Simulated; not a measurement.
Records of electronic-structure calculations.

Pt (Fm-3m, 1 atom in the cell): phonons and vibrational spectra. The structure is cubic, space group Fm-3m (No. 225). The conventional cell has a = 3.918 Å, b = 3.918 Å, c = 3.918 Å, α = 90.00°, β = 90.00°, γ = 90.00°. Nearest to Pt lie 12 Pt at 2.77 Å. The calculation used DFT PBEsol, scalar-relativistic, plane waves, PAW, with cutoff 420 eV, 24×24×24 k-mesh, 4×4×4 q-mesh, Methfessel-Paxton occupations, smearing width 0.2 eV in one of its runs. The space group after relaxation (within 0.01 Å) is Fm-3m and the volume per atom is 15.0 Å³. The electronic character is no gap on this mesh, the lowest mode on the q mesh (acoustic modes at Γ apart) is 55.0 cm⁻¹ and the highest frequency on the path or at a solved wavevector is 198 cm⁻¹. The zero-point energy per atom is 22.6 meV. The heat capacity at 300 K is 24.2 J/(mol atoms K). The vibrational entropy at 300 K is 40.6 J/(mol atoms K) and the Debye temperature (second moment) is 239 K. The imaginary modes on the 4×4×4 q mesh are none. It took 3 runs, 4.9 min in all on 4 threads of Intel Xeon Platinum 8375C at 2.90GHz (Ice Lake), shared host (the runs of this entry). The structure is a minimum as far as tested: no mode is imaginary at the 8 irreducible wavevectors of the 4×4×4 mesh, and the softest away from the acoustic zeros lies at 55 cm⁻¹. With no gap, or one that is small against the smearing, the frequencies hang on the k mesh and the smearing, most of all near Kohn anomalies. With no gap, or one that is small against the smearing, the frequencies hang on the k mesh and the smearing, most of all near Kohn anomalies. Spin-orbit coupling is left out, which can matter for the heavy elements here. These are harmonic frequencies at zero temperature: anharmonic shifts, linewidths and thermal expansion are left out.

[Hosts, paths, dates, database ids (printed as entryN), source tags and the programs' standing remarks are cut or masked in the printed files.]
